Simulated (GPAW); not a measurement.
# Magnetic state of EuSnP from several starts

Wanted: the moments of EuSnP and the energy of each order that was tried.

Calculated with GPAW 26.7.0; PBE with U = 6 eV on Eu f; plane waves with GPAW's PAW setups, scalar-relativistic.

## Step 1: The structure

The structure is tetragonal, space group P4/nmm (No. 129). The conventional cell has a = 4.278 Å, b = 4.278 Å, c = 8.762 Å, α = 90.00°, β = 90.00°, γ = 90.00°. Nearest to Eu lie 5 P at 2.96 to 3.03 Å. Sn has 1 P at 2.45 Å nearest. Nearest to P lie 1 Sn at 2.45 Å and 5 Eu at 2.96 to 3.03 Å. Farther neighbours are not listed.

## Step 2: Order 1, typed as ferro ++

Parallel moments need no larger cell; this start tests for a ferromagnetic state only. A Hubbard U of customary size acts on the open shell; it was not fitted to this crystal.

File order1.py:

```python
import json
import numpy as np
from ase import Atoms
from ase.parallel import paropen, parprint
from gpaw import GPAW

atoms = Atoms(['Eu', 'Eu', 'Sn', 'Sn', 'P', 'P'],
    cell=[[4.2783, 0.0, 0.0],
         [0.0, 4.2783, 0.0],
         [0.0, 0.0, 8.762]],
    scaled_positions=[[0.5, 0.0, 0.83066],
         [0.0, 0.5, 0.16934],
         [0.5, 0.0, 0.44808],
         [0.0, 0.5, 0.55192],
         [0.5, 0.0, 0.1681],
         [0.0, 0.5, 0.8319]],
    pbc=True,
    magmoms=[7.0, 7.0, 0.0, 0.0, 0.0, 0.0])
atoms.calc = GPAW(mode={'name': 'pw', 'ecut': 700},
    xc='PBE',
    kpts={'size': (8, 8, 4), 'gamma': True},
    occupations={'name': 'fermi-dirac', 'width': 0.05},
    convergence={'density': 1e-05, 'energy': 1e-05},
    maxiter=200,
    setups={'Eu': ':f,6.0'},
    symmetry={'tolerance': 1e-4},
    txt='order1.txt')
e = atoms.get_potential_energy(force_consistent=True)
res = {'free_energy': e, 'energy_sigma0': atoms.get_potential_energy(), 'fermi_energy': atoms.calc.get_fermi_level()}
res['moments'] = atoms.get_magnetic_moments().tolist()
res['total'] = atoms.get_magnetic_moment()
parprint('site moments (muB):', np.round(res['moments'], 3))
parprint(f"total moment: {res['total']:.3f} muB")
parprint(f'free energy: {e:.6f} eV')
atoms.calc.write('order1.gpw')
n = atoms.calc.get_pseudo_density()
up, down = (atoms.calc.get_pseudo_density(spin=i) for i in (0, 1))
np.savez('grids.npz', density=n, spin=up - down)
with paropen('results.json', 'w') as f:
    json.dump(res, f)
```

Run with:

```sh
$ OMP_NUM_THREADS=1 mpirun -n 4 gpaw python order1.py > order1.log
```

The runs that follow: order 2, typed as antiferro q=(0,1/2,0) +-+-; start 3: antiferro +-; order 4, typed as no spin polarisation; ranking. Settings of the main run: cutoff 700 eV, 8×8×4 k-mesh, fermi-dirac occupations, smearing width 0.05 eV, mesh matched on, collinear spin, starting moments 7 7 0 0 0 0 μB.

Q: Predict the largest site moment.

The site moments add up to 13.40 μB, near the cell's 13.88 μB; the rest lies between the atoms. The lowest state found is ferromagnetic, reached from the start ferro ++, with moments up to 6.75 μB. The two lowest states lie so close that the mesh, the functional or spin–orbit coupling could swap them.

| Item | Value |
| --- | --- |
| lowest state found | ferromagnetic (started as ferro ++) |
| largest site moment | 6.75 μB |
| next state | antiferromagnetic, 0.353 meV a seeded atom higher |
| run without spin seeds, over the lowest | 10189 meV a seeded atom |

Under a U a spinless open shell is left with part-filled orbitals, which the U penalises, so its energy is no clean measure of what the moments gain. Only 4 starts are shown; other collinear patterns, canted and longer-period orders are not. The f shell is half filled, so the spin-only picture is fair.

Wall times in the study that this comes from, which may hold more runs than are used here (GPAW, whole script, PBE+U, EuSnP, cutoff 700 eV), all on 4 MPI ranks of Arm Neoverse V1, shared host:

| atoms | k-mesh | runs | wall time |
| --- | --- | --- | --- |
| 6 | 8×8×4 | 3 | 3.7 to 6.1 min each |
| 12 | 8×4×4 | 1 | 24 min |

[Logs and program files are shortened in this print: banners, set-up blocks, solver, clock and traceback lines can be left out without a mark of their own.]

[Logs are printed without paths, hosts, clocks, repeated set-up lines and the standing remarks that a program may print on its own settings, such as how far it seeks lower states.]

[Hosts, paths, dates, database ids (printed as entryN), source tags and the programs' standing remarks are cut or masked in the printed files.]

[Where a cell is said to come from a database of computed structures, the database is the Materials Project.]
